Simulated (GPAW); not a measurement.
# Dielectric function and optical constants of GaSb

Aim: the dielectric function of GaSb, and the optical constants that follow from it. The cell comes from an older database entry, whose edges can differ from later determinations, mostly by under a per cent.

Program: GPAW 26.7.0. Level of theory: DFT, PBE, plane-wave PAW (GPAW data sets), scalar-relativistic, RPA, optical limit. Results are calculated unless marked as measured.

The database entry behind the starting cell differs from later determinations by our own check (about 0.4 % long), so it need not match the best structure at ambient conditions.

## Step 1: The starting structure

The structure is cubic, space group F-43m (No. 216). The conventional cell has a = 6.118 Å, b = 6.118 Å, c = 6.118 Å, α = 90.00°, β = 90.00°, γ = 90.00°. Sb has 4 Ga at 2.65 Å nearest. Ga has 4 Sb at 2.65 Å nearest. Farther neighbours are not listed.

Coordinates:

```cif
data_structure
_symmetry_space_group_name_H-M 'F-43m'
_symmetry_Int_Tables_number 216
_cell_length_a 6.1180
_cell_length_b 6.1180
_cell_length_c 6.1180
_cell_angle_alpha 90.000
_cell_angle_beta 90.000
_cell_angle_gamma 90.000
_cell_volume 229.00
loop_
_atom_site_label
_atom_site_type_symbol
_atom_site_symmetry_multiplicity
_atom_site_Wyckoff_symbol
_atom_site_fract_x
_atom_site_fract_y
_atom_site_fract_z
_atom_site_occupancy
Sb1 Sb 4 c 0.25000 0.25000 0.25000 1
Ga1 Ga 4 a 0.00000 0.00000 0.00000 1
```

## Step 2: Ground state

First the ground state: is it a metal or has it a gap?

This step: DFT, PBE, plane-wave PAW (GPAW data sets), scalar-relativistic, ground state (GPAW 26.7.0).

Contents of gs.py:

```python
from ase import Atoms
from ase.dft.bandgap import bandgap
from gpaw import GPAW, PW, FermiDirac

atoms = Atoms(['Sb', 'Ga'],
              cell=[[0.000000000000, 3.059000000000, 3.059000000000],
                    [3.059000000000, 0.000000000000, 3.059000000000],
                    [3.059000000000, 3.059000000000, 0.000000000000]],
              scaled_positions=[[0.750000000000, 0.750000000000, 0.750000000000],
                                [0.000000000000, 0.000000000000, 0.000000000000]],
              pbc=[True, True, True])
atoms.calc = GPAW(mode=PW(500), xc='PBE', kpts={'size': (6, 6, 6), 'gamma': True},
                  occupations=FermiDirac(0.05), maxiter=150, txt='gs.txt')
print('energy (eV)', atoms.get_potential_energy())
print('Fermi level (eV)', atoms.calc.get_fermi_level())
print('valence electrons', atoms.calc.get_number_of_electrons())
print('gap (eV)', bandgap(atoms.calc, output=None)[0])
print('direct gap (eV)', bandgap(atoms.calc, direct=True, output=None)[0])
atoms.calc.write('gs.gpw')
```

Started as:

```
$ OMP_NUM_THREADS=1 python gs.py
```

Numbers of over 12 decimals in the logs are rounded to 6 here.

Output:

```text
__  _  _
 | _ |_)|_||  |
 |__||  | ||/\| - 26.7.0

Versions:
  Python: 3.12.14
  ASE:    3.29.0
  Numpy:  2.5.5
  Scipy:  1.18.1
  Libxc:  7.0.0

Input parameters:
  mode=PW(ecut=500.0),
  kpts=MonkhorstPack(size=(6, 6, 6), gamma=True),
  maxiter=150,
  occupations=Occupations(name='fermi-dirac', width=0.05, fixmagmom=False),
  xc=XC(name='PBE')

Diagonalizing LCAO Hamiltonian
Converting LCAO to pw mode

                     Sb

       Ga

Atoms  # Å, Bohr magnetons
|   | symbol |        x |        y |        z |    initial magnetic moments |
| 0 |     Sb | 4.588500 | 4.588500 | 4.588500 | ( 0.0000,  0.0000,  0.0000) |
| 1 |     Ga | 0.000000 | 0.000000 | 0.000000 | ( 0.0000,  0.0000,  0.0000) |

Unit cell  # Å
| periodic |        x |        y |        z |  lengths |    angles |
|      yes | 0.000000 | 3.059000 | 3.059000 | 4.326079 | 60.000000 |
|      yes | 3.059000 | 0.000000 | 3.059000 | 4.326079 | 60.000000 |
|      yes | 3.059000 | 3.059000 | 0.000000 | 4.326079 | 60.000000 |

Number of symmetries: 24
Symmetry operations  # r_c * U_cc + t_c -> r_c
|    | kind |            matrix            |
|  0 |  E   |  1, 0, 0,  0, 1, 0,  0, 0, 1 |
|  1 |  σ   |  1, 0, 0,  0, 0, 1,  0, 1, 0 |
|  2 |  σ   |  1, 0,-1,  0, 1,-1,  0, 0,-1 |
|  3 |  C3  |  1, 0,-1,  0, 0,-1,  0, 1,-1 |
|  4 |  C3  |  1,-1, 0,  0,-1, 1,  0,-1, 0 |
|  5 |  σ   |  1,-1, 0,  0,-1, 0,  0,-1, 1 |
|  6 |  σ   |  0, 1, 0,  1, 0, 0,  0, 0, 1 |
|  7 |  C3  |  0, 1, 0,  0, 0, 1,  1, 0, 0 |
|  8 |  C2  |  0, 1,-1,  1, 0,-1,  0, 0,-1 |
|  9 |  S4  |  0, 1,-1,  0, 0,-1,  1, 0,-1 |
| 10 |  C3  |  0, 0, 1,  1, 0, 0,  0, 1, 0 |
| 11 |  σ   |  0, 0, 1,  0, 1, 0,  1, 0, 0 |
| 12 |  S4  |  0, 0,-1,  1, 0,-1,  0, 1,-1 |
| 13 |  C3  |  0, 0,-1,  0, 1,-1,  1, 0,-1 |
| 14 |  S4  |  0,-1, 1,  1,-1, 0,  0,-1, 0 |
| 15 |  C2  |  0,-1, 1,  0,-1, 0,  1,-1, 0 |
| 16 |  C3  |  0,-1, 0,  1,-1, 0,  0,-1, 1 |
| 17 |  S4  |  0,-1, 0,  0,-1, 1,  1,-1, 0 |
| 18 |  S4  | -1, 1, 0, -1, 0, 1, -1, 0, 0 |
| 19 |  C3  | -1, 1, 0, -1, 0, 0, -1, 0, 1 |
| 20 |  C3  | -1, 0, 1, -1, 1, 0, -1, 0, 0 |
| 21 |  S4  | -1, 0, 1, -1, 0, 0, -1, 1, 0 |
| 22 |  σ   | -1, 0, 0, -1, 1, 0, -1, 0, 1 |
| 23 |  C2  | -1, 0, 0, -1, 0, 1, -1, 1, 0 |

BZ-sampling:
  Number of BZ points: 216
  Number of IBZ points: 16

  Monkhorst-Pack size: [6, 6, 6]
  Monkhorst-Pack shift: [0.083333, 0.083333, 0.083333]

K-points  # in reciprocal-cell coordinates
|     |                                coordinates |     weight |
|   0 | (  0.00000000,   0.00000000,   0.00000000) | 0.00462963 |
|   1 | (  0.16666667,   0.16666667,   0.00000000) | 0.02777778 |
|   2 | (  0.16666667,   0.16666667,   0.16666667) | 0.03703704 |
|   3 | (  0.33333333,   0.16666667,   0.16666667) | 0.05555556 |
|   4 | (  0.33333333,   0.33333333,  -0.33333333) | 0.05555556 |
|   5 | (  0.33333333,   0.33333333,   0.00000000) | 0.02777778 |
|   6 | (  0.33333333,   0.33333333,   0.16666667) | 0.11111111 |
|   7 | (  0.33333333,   0.33333333,   0.33333333) | 0.03703704 |
|   8 | (  0.50000000,   0.33333333,  -0.33333333) | 0.11111111 |
|   9 | (  0.50000000,   0.33333333,  -0.16666667) | 0.05555556 |
| ... |                                            |            |
|  15 | (  0.50000000,   0.50000000,   0.50000000) | 0.01851852 |

Plane wave coefficients: 1464
Cutoff: 500.0 eV

Spin-components: 1 (collinear spins)
Bands:           13
Projectors:      11
Spin-degeneracy: 2
Datatype:        complex128

Parallelization:
  kpt:    1
  domain: 1
  band:   1

Density:
  Valence electrons: 18.0
  Components: 1
  Grid points: [24 24 24]
  Charge: 0.0  # |e|

Potential:
  Grid points: [24 24 24]

species:
  Sb:
    name:    Antimony
    id:
    Z:       51.0
    valence: 15
    core:    36
    charge:  0.0  # [|e|]
    compensation charges:
      type: gauss
      rc: 0.36  # [Å]
      lmax: 2
    cutoffs:
      filter: 2.23  # [Å]
      core: 2.23  # [Å]
    projectors
    | kind |    occ | energy [eV] | rcut [Å] |
    |   5s |  2.000 |     -12.815 |    1.154 |
    |   5p |  3.000 |      -4.830 |    1.233 |
    |   4d | 10.000 |     -33.514 |    1.196 |
    |    s |        |      14.396 |    1.154 |
    |    p |        |      22.381 |    1.233 |
    |    d |        |      -6.303 |    1.196 |

    Using partial waves for Sb as LCAO basis

  Ga:
    name:    Gallium
    id:
    Z:       31.0
    valence: 3
    core:    28
    charge:  0.0  # [|e|]
    compensation charges:
      type: gauss
      rc: 0.37  # [Å]
      lmax: 2
    cutoffs:
      filter: 2.06  # [Å]
      core: 4.17  # [Å]
    projectors
    | kind |    occ | energy [eV] | rcut [Å] |
    |   4s |  2.000 |      -8.945 |    1.164 |
    |   4p |  1.000 |      -2.580 |    1.164 |
    |    s |        |      18.266 |    1.164 |
    |    p |        |      24.631 |    1.164 |
    |    d |        |       0.000 |    1.164 |

    Using partial waves for Ga as LCAO basis

Reference energy: -229166.229777  # eV

eigensolver:
  PPCG
  Converge bands: occupied
  niter=2

density mixing:
  MSR1-Mixer
  Pratt-step length: 0.05
  Maximum mixing coefficient: 0.75
  Old densities: 10
  SVD Regularization: 0.005
  Good broyden scale: 1.0
  Trust region scale: 1.0
  Backstep threshold: 4.0
  History deletion threshold: 6.0
  Fourier metric: weight=20.0, sigma=0.015

occupation numbers:
  Fermi-Dirac:
    width: 0.0500  # eV

poisson solver:
  ecut: 4000.0  # eV

xc functional:
  name: PBE with 2 nearest neighbor stencil

convergence criteria:
- Maximum [total energy] change in last 3 cyles: 0.0005 eV / valence electron
- Maximum integral of absolute [dens]ity change: 0.0001 electrons / valence electron
- Maximum integral of absolute [eigenst]ate change: 4e-08 eV^2 / valence electron
maximum number of iterations: 150

SCF iterations
|iter     |      energy | eigst |  dens |
|iter:   1||   -7.622156 | +0.37 |       |
|iter:   2||   -7.626367 | -2.05 | -1.28 |
|iter:   3||   -7.607427 | -2.44 | -1.31 |
|iter:   4||   -7.610111 | -3.06 | -1.85 |
|iter:   5||   -7.610712c| -3.95 | -2.55 |
|iter:   6||   -7.610791c| -4.87 | -3.05 |
|iter:   7||   -7.610792c| -6.09 | -4.07c|
|iter:   8||   -7.610793c| -6.88 | -4.49c|
|iter:   9||   -7.610793c| -8.13c| -5.13c|

Converged in 9 steps
SCF loop duration: 4.141 s (0.460 s/step)
Energy contributions relative to reference atoms: (reference = -229166.229777)

Energy contributions:
  Kinetic:          12.598338
  Coulomb:         -11.034831
  Zero:              0.197776
  External:          0.000000
  Xc:               -9.371604
  Entropy:          -0.000944
  Spinorbit:         0.000000
  ----------------------------
  Free energy:      -7.611264
  Extrapolated:     -7.610793

dipole moment: (-11.037508, -11.037508, -11.037508)  # |e|*Ang

Fermi level: 4.970
Eigenvalues  # (at kpt = [0.000, 0.000, 0.000])
| band index |      eig [eV] | occ [0-2] |
|          0 |       -23.854 |     2.000 |
|          1 |       -23.854 |     2.000 |
|          2 |       -23.854 |     2.000 |
|          3 |       -23.837 |     2.000 |
|          4 |       -23.837 |     2.000 |
|          5 |        -6.556 |     2.000 |
|          6 |         4.886 |     1.684 |
|          7 |         4.886 |     1.684 |
|          8 |         4.886 |     1.684 |
|          9 |         4.976 |     0.943 |
|         10 |         7.701 |     0.000 |
|         11 |         7.701 |     0.000 |
|         12 |         7.701 |     0.000 |

Gap: 0.089 eV
Transition (v -> c):
  (s=0, k=0, n=8, [0.00, 0.00, 0.00]) -> (s=0, k=0, n=9, [0.00, 0.00, 0.00])
No difference between direct/indirect transitions

--- standard output ---
energy (eV) -7.610793
Fermi level (eV) 4.970125
valence electrons 18.0
gap (eV) 0.089451
direct gap (eV) 0.089451
```

Wall time 5.9 s (1 thread of Intel Xeon Platinum 8488C (Sapphire Rapids), shared host); peak memory 0.14 GiB.

Read-outs, printed or worked out from the files:

- energy: -7.611 eV
- Fermi energy: 4.970 eV
- electrons: 18

The gap, 0.09 eV, is so small that the occupations stay smeared, and the carriers that the smearing makes get a Drude term.

## Step 3: Bands for the response

At the fixed density, many empty bands are solved on the mesh of the response, since the spectrum sums over them.

This step: DFT, PBE, plane-wave PAW (GPAW data sets), scalar-relativistic, bands at fixed density (GPAW 26.7.0).

Contents of nscf.py:

```python
from ase.dft.bandgap import bandgap
from gpaw import GPAW, FermiDirac

calc = GPAW('gs.gpw').fixed_density(kpts={'size': (10, 10, 10), 'gamma': True}, nbands=43, convergence={'bands': 37},
                                    occupations=FermiDirac(0.05), txt='nscf.txt')
print('gap (eV)', bandgap(calc, output=None)[0])
print('direct gap (eV)', bandgap(calc, direct=True, output=None)[0])
print('top band over the Fermi level (eV)', min(calc.get_eigenvalues(kpt=k)[36] for k in range(len(calc.get_ibz_k_points()))) - calc.get_fermi_level())
calc.write('full.gpw', mode='all')
```

Started as:

```
$ OMP_NUM_THREADS=1 python nscf.py
```

Output:

```text
Diagonalizing LCAO Hamiltonian
Converting LCAO to pw mode
convergence criteria:
- Maximum integral of absolute [eigenst]ate change: 4e-08 eV^2 / valence electron
maximum number of iterations: 150

SCF iterations
|iter     |      energy | eigst |  dens |
|iter:   1||             | +3.67 |       |
|iter:   2||             | +2.26 |       |
|iter:   3||             | +1.37 |       |
|iter:   4||             | +0.62 |       |
|iter:   5||             | -0.03 |       |
|iter:   6||             | -0.70 |       |
|iter:   7||             | -1.37 |       |
|iter:   8||             | -2.08 |       |
|iter:   9||             | -2.81 |       |
|iter:  10||             | -3.58 |       |
|iter:  11||             | -4.33 |       |
|iter:  12||             | -5.09 |       |
|iter:  13||             | -5.79 |       |
|iter:  14||             | -6.51 |       |
|iter:  15||             | -7.08 |       |
|iter:  16||             | -7.53c|       |
SCF steps: 16
  __  _  _
 | _ |_)|_||  |
 |__||  | ||/\| - 26.7.0

Versions:
  Python: 3.12.14
  ASE:    3.29.0
  Numpy:  2.5.5
  Scipy:  1.18.1
  Libxc:  7.0.0

Input parameters:
  mode=PW(ecut=500.0),
  convergence={'bands': 37},
  gpts=array([24, 24, 24]),
  kpts=MonkhorstPack(size=(10, 10, 10), gamma=True),
  maxiter=150,
  nbands=43,
  occupations=Occupations(name='fermi-dirac', width=0.05, fixmagmom=False),
  parallel={},
  xc=XC(name='PBE')

--- standard output ---
gap (eV) 0.089451
direct gap (eV) 0.089451
top band over the Fermi level (eV) 27.494255
```

Wall time 58 s (1 thread); peak memory 0.21 GiB.

(Part 1 of 2 ends here.)

[Machine, clock and banner lines and Python warnings are left out of the logs.]

[Logs are printed without paths, hosts, clocks, repeated set-up lines and the standing remarks that a program may print on its own settings, such as how far it seeks lower states.]

[Hosts, paths, dates, database ids (printed as entryN), source tags and the programs' standing remarks are cut or masked in the printed files.]
